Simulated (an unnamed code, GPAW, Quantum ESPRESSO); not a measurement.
# Bands by layer and vacuum level of monolayer TlBr, part 3 of 9

How far below the vacuum do the levels of monolayer TlBr lie, and where along the normal do they sit? Spin–orbit coupling is left out of the bands unless a step names it.

unnamed code, Quantum ESPRESSO 7.5 and GPAW 26.7.0; DFT, LDA, plane-wave PAW, default files, scalar-relativistic (the session's first sound run).

So far, gap on the k-mesh (eV): step 2 (the crystal that the slab is cut from) 2.20.

### Step 4. Layer-resolved bands, DOS and potential (continued)

Peaks of A(k,E) at the labelled points: for each region the eleven nearest the zero at most, each over 6 % of that point's highest, and the highest may be left out; weight and spread sum the levels within three half widths or 0.3 eV, so near peaks share levels. Peaks of the spectral function, the first 40 of 87 rows:

```
point  weight on  E (eV)  A (1/eV)  weight near the peak  rms spread of levels (eV)
    X      total   -5.33     7.872                     2                          0
    X      total   -1.63     8.255                     2                          0
    X      total   -1.23      8.22                     2                          0
    X      total    0.01     7.947                     2                          0
    X      total    3.01     7.961                     2                          0
    X      total    4.61     8.352                     2                          0
    X      total    4.95     8.363                     2                          0
    X        top   -5.33     3.311                 0.841                          0
    X        top   -1.63      2.74                 0.658                          0
    X        top   -1.23     3.315                 0.812                          0
    X        top    0.01     3.302                 0.831                          0
    X        top    3.01      3.52                 0.884                          0
    X        top    4.61     3.612                 0.864                          0
    X        top    4.95     3.716                  0.89                          0
    X     middle   -5.33      1.75                 0.444                          0
    X     middle   -1.63      3.09                 0.756                          0
    X     middle   -1.23     2.367                  0.57                          0
    X     middle    0.01     1.917                 0.482                          0
    X     middle    3.01     1.266                 0.318                          0
    X     middle    4.61     1.574                  0.38                          0
    X     middle    4.95     1.342                 0.318                          0
    Γ      total   -4.73     3.998                     1                          0
    Γ      total   -3.73     4.036                     1                          0
    Γ      total   -2.59     4.317                     1                          0
    Γ      total   -2.19     7.691                     2                       0.02
    Γ      total   -1.43     7.766                     2                      0.015
    Γ      total   -0.13     4.028                     1                          0
    Γ      total    2.91     3.959                     1                          0
    Γ      total    4.21     4.043                     1                          0
    Γ        top   -4.73     1.599                   0.4                          0
    Γ        top   -3.73     1.818                 0.452                          0
    Γ        top   -2.59     1.406                 0.319                          0
    Γ        top   -2.19     3.033                 0.791                       0.02
    Γ        top   -1.43     3.362                 0.868                      0.015
    Γ        top   -0.13     1.468                 0.364                          0
    Γ        top    2.91     1.697                 0.429                          0
    Γ        top    4.21     1.638                 0.407                          0
    Γ     middle   -4.73     0.997                  0.25                          0
    Γ     middle   -3.73     0.599                 0.145                          0
    Γ     middle   -2.59     1.644                  0.39                          0
```

The DOS has structure finer than the step of the table below, so its rows give means over 1 eV, whole bins alone (the curve runs from -15.9 to 6.84 eV). Peaks (eV: height): total -13.8: 12.3, -9.7: 69.7; Tl 5d -9.7: 69.1; Br 4p -2.1: 5.93, -1.7: 5.36, -1.3: 6.71, -0.2: 3.60; Tl 6s -5.2: 2.92, -1.3: 0.809, -0.5: 1.41, -0.2: 1.41; Tl 6p 3.3: 4.98, 4.5: 5.88, 5.0: 4.36, 5.7: 4.63.

Table of DOS by E, zero at the valence-band maximum; means over each step; values in states/eV/cell:

```
E (eV)   total    Tl 5d    Br 4p    Tl 6s    Tl 6p    Br 4s
   -15       0        0        0        0        0        0
   -14    3.92   0.0645  0.00270   0.0583    0.428     3.36
   -13  0.0824  0.00185   2.9e-5   3.9e-4  0.00709   0.0730
   -12       0        0        0        0        0        0
   -11       0        0        0        0        0        0
   -10    16.1     16.0   0.0935  0.00255  0.00863   0.0335
    -9    3.86     3.82   0.0119   7.5e-4  0.00277   0.0266
    -8       0        0        0        0        0        0
    -7       0        0        0        0        0        0
    -6  0.0217   1.4e-4  0.00798   0.0133   6.0e-5   1.3e-4
    -5    3.28   0.0142     1.05     2.06   0.0914   0.0549
    -4   0.708  0.00169    0.155    0.495   0.0161   0.0390
    -3    1.20   0.0105    0.868   0.0409    0.272  0.00374
    -2    4.64   0.0396     3.78    0.108    0.680   0.0165
    -1    3.85   0.0323     3.10    0.442    0.245  0.00930
     0    2.30  0.00842     1.46    0.627    0.174  0.00916
     1       0        0        0        0        0        0
     2       0        0        0        0        0        0
     3    1.92   9.3e-4   0.0701   0.0388     1.61    0.146
     4    2.78  0.00253    0.272   0.0362     2.17    0.147
     5    4.16  0.00241    0.510   0.0413     3.19   0.0464
     6    4.41  0.00150    0.389  0.00648     2.14   0.0137
```

This run's widths, added to any smearing of the DOS itself: Gaussian 0.45 eV, Lorentzian 0.1 eV plus 0.05 an eV of depth. Table of intensity by binding energy, zero at the valence-band maximum; values in % of the maximum within 13 eV:

```
binding energy (eV)  21.2 eV  60 eV  1486.7 eV  8047.8 eV
                 -1     1.25  0.113      0.235      0.235
                  0     34.3  0.392       3.76       4.00
                  1     61.8  0.687       6.09       4.70
                  2     80.8  0.928       7.66       5.44
                  3     20.5  0.467       2.24       1.91
                  4     6.45  0.450       1.56       2.69
                  5     22.1  0.803       4.31       7.73
                  6     2.31  0.907       1.26       1.57
                  7    0.613   1.70       1.80       1.89
                  8    0.323   4.52       4.59       4.65
                  9        -   32.2       32.3       32.3
                 10        -   57.2       57.2       57.3
                 11        -   6.07       6.23       6.39
                 12        -   2.08       2.47       2.86
                 13        -   1.39       3.23       5.16
                 14        -   1.69       6.92       12.5
                 15        -  0.555       1.35       2.18
```

Maxima picked by a test of local sharpness, so broad peaks and shoulders can be missing; peaks within 0.45 eV of a curve's cut are left out. Valence peaks, by row:

```
photon energy (eV)  binding energy (eV)  height (% of the maximum within 13 eV)  main shell  its share (%)
              21.2                4.932                                   22.36       Br 4p          90.47
              21.2                1.382                                     100       Br 4p          97.82
              21.2               0.3321                                   53.45       Br 4p          95.97
                60                9.582                                     100       Tl 5d          99.96
              1487                13.78                                   8.011       Br 4s          86.53
              1487                9.582                                     100       Tl 5d          99.58
              1487                4.932                                   4.365       Tl 6s          40.88
              1487                1.382                                   9.545       Br 4p           89.2
              1487               0.3321                                   5.797       Br 4p          77.02
              8048                13.78                                   14.41       Br 4s          90.47
              8048                9.582                                     100       Tl 5d          99.43
              8048                4.932                                   7.869       Tl 6s          74.47
              8048                1.382                                   6.795       Br 4p          68.04
              8048               0.3321                                   6.173       Tl 6s          50.28
```

From the valence-band maximum. The planar mean, electrostatic potential by z:

```
z (Å)  planar mean, electrostatic potential (eV)
    0                                       5.28
    1                                       5.28
    2                                       5.28
    3                                       5.28
    4                                       5.28
    5                                       5.25
    6                                       4.75
    7                                      -2.37
    8                                      -9.18
    9                                       4.11
   10                                      -2.61
   11                                      -7.49
   12                                       3.20
   13                                       5.17
   14                                       5.27
   15                                       5.28
   16                                       5.28
   17                                       5.28
   18                                       5.28
```

Shapes are the site's partial DOS without matrix elements, which overweights lines from ligand s bands. Table of intensity by emission energy less the core level's binding energy, zero at the valence-band maximum; read off at these points; values in % of the unpolarised maximum:

```
emission energy less the core level's binding energy (eV)  Br K-beta valence  Br K-beta valence, E along x  Br K-beta valence, E along y  Br K-beta valence, E along z  Br L3-N1
                                                    -15.5               1.40                          1.41                          1.41                          1.40      22.2
                                                    -15.0               1.53                          1.53                          1.53                          1.52      36.6
                                                    -14.5               1.67                          1.68                          1.67                          1.66      63.1
                                                    -14.0               1.83                          1.84                          1.84                          1.82      94.5
                                                    -13.5               2.02                          2.02                          2.02                          2.00      92.5
                                                    -13.0               2.23                          2.24                          2.24                          2.21      60.0
                                                    -12.5               2.49                          2.50                          2.50                          2.47      34.8
                                                    -12.0               2.81                          2.83                          2.82                          2.78      21.3
                                                    -11.5               3.22                          3.24                          3.23                          3.17      14.2
                                                    -11.0               3.73                          3.77                          3.76                          3.68      10.2
                                                    -10.5               4.37                          4.42                          4.41                          4.29      8.00
                                                    -10.0               5.08                          5.14                          5.12                          4.97      7.01
                                                     -9.5               5.72                          5.79                          5.77                          5.60      6.35
                                                     -9.0               6.30                          6.38                          6.36                          6.16      5.00
                                                     -8.5               7.01                          7.10                          7.07                          6.86      3.76
                                                     -8.0               8.06                          8.17                          8.14                          7.87      2.99
                                                     -7.5               9.62                          9.77                          9.72                          9.37      2.51
                                                     -7.0               11.9                          12.1                          12.1                          11.6      2.23
                                                     -6.5               15.2                          15.5                          15.4                          14.7      2.12
                                                     -6.0               19.9                          20.3                          20.2                          19.1      2.25
                                                     -5.5               25.6                          26.1                          26.0                          24.5      2.82
                                                     -5.0               31.1                          31.8                          31.7                          29.9      3.79
                                                     -4.5               35.8                          36.5                          36.5                          34.5      4.06
                                                     -4.0               41.5                          42.2                          42.2                          40.0      3.23
                                                     -3.5               50.7                          51.4                          51.3                          49.4      2.25
                                                     -3.0               64.6                          64.7                          64.6                          64.7      1.76
                                                     -2.5               81.3                          79.9                          79.8                          84.0      1.67
                                                     -2.0               95.1                          92.4                          92.6                           100      1.73
                                                     -1.5               99.9                          96.7                          97.1                           106      1.64
                                                     -1.0               93.2                          90.8                          91.4                          97.4      1.40
                                                     -0.5               79.1                          78.0                          78.5                          80.8      1.27
                                                      0.0               62.0                          61.7                          61.9                          62.4      1.08
                                                      0.5               45.3                          45.2                          45.3                          45.5     0.764
                                                      1.0               32.3                          32.2                          32.2                          32.5     0.585
```

Window up to 6.8 eV. Shell moments, by row:

```
element  shell  occupied states an atom  centre of occupied part (eV)  rms width of occupied part (eV)  centre up to the window's top (eV)  rms width up to the window's top (eV)
     Tl     6s                    1.926                        -3.671                             2.34                              -3.425                                  2.682
     Tl     6p                   0.9625                        -4.722                            5.038                                 3.1                                  4.204
     Tl     5d                    9.995                         -9.58                           0.6123                              -9.574                                 0.6718
     Br     4s                    1.814                        -13.33                            1.991                               -11.8                                  5.263
     Br     4p                    5.266                        -1.966                            1.534                              -1.213                                  2.617
```

Broadened DOS, unweighted empty DOS against E, zero at the valence-band maximum; read off at these points:

E (eV), broadened DOS, unweighted empty DOS (states/eV/cell) and a bar:
```
    -0.96       0.00 
    -0.76       0.00 
    -0.46       0.00 
    -0.26       0.00 
     0.04       0.00 
     0.24       0.00 
     0.54       0.00 
     0.74       0.00 
     1.04       0.00 
     1.24       0.00 
     1.54       0.00 
     1.74       0.00 
     2.04       0.00 
     2.24       0.00 
     2.54       0.11 #
     2.74       0.51 ###
     3.04       2.04 ###########
     3.24       3.07 #################
     3.34       3.19 #################
     3.54       2.62 ##############
     3.74       2.08 ###########
     4.04       2.73 ###############
     4.24       3.72 ####################
     4.54       4.47 ########################
     4.74       4.12 #######################
     5.04       4.28 #######################
     5.24       4.29 #######################
     5.54       4.99 ###########################
     5.74       5.49 ##############################
     6.04       4.04 ######################
     6.24       3.15 #################
```

Recipe: projected DOS times atomic cross section and asymmetry factor (linear light, 0° from the polarisation), occupied states only, Fermi edge at 77 K, a Lorentzian width of 0.1 eV growing by 0.05 eV per eV of binding energy, and a resolution of 0.45 eV. Each atom is damped by exp[−depth/(λ cos θ)], θ = 0° from the normal, λ from the universal curve. Curves are cut 10 eV under the photon energy, above any shell that the free atom's threshold puts out of reach, or at the lower edge of the window: 8.5 eV at 21.2 eV, 15.9 eV at 60 eV, 15.9 eV at 1486.7 eV and 15.9 eV at 8047.8 eV. Matrix elements of the solid and inelastic losses aren't modelled, nor non-dipole terms, which matter above 3 keV.

Share of each shell in the spectrum's area (%), by photon energy:

```
shell  21.2 eV  60 eV  1486.7 eV  8047.8 eV
Tl 6s      1.6    0.1        2.4        7.3
Tl 6p      2.7    0.2        0.5        1.3
Tl 5d      0.0   97.5       77.6       72.6
Br 4s      0.0    1.2        7.1       12.5
Br 4p     95.7    0.9       12.5        6.4
```

Cross sections used, in Mb an electron:

```
shell  21.2 eV  60 eV  1486.7 eV  8047.8 eV
Tl 6s     0.21  0.017     4.1e-4     2.2e-5
Tl 6p     0.60  0.036     1.9e-4     8.7e-6
Tl 5d        -    2.0     0.0032     5.6e-5
Br 4s        -  0.093     0.0013     3.9e-5
Br 4p      3.2  0.057     8.7e-4     9.9e-6
```

Measured cost: 8.2 s on 8 threads of Arm Neoverse N1, shared host (unnamed code, SCF, states at listed k-points, fields at the nuclei and DOS, LDA, TlBr, 4 atoms, k-mesh 6×6×1, cutoff 420 eV).

(Continued in part 4 of 9.)

[Logs are printed without paths, hosts, clocks, repeated set-up lines and the standing remarks that a program may print on its own settings, such as how far it seeks lower states.]

[Hosts, paths, dates, database ids (printed as entryN), source tags and the programs' standing remarks are cut or masked in the printed files.]

[Maps of the electrostatic potential energy from the unnamed code leave out the sawtooth potential of an applied field or a dipole correction, so their vacuum need not be flat; work functions include it.]
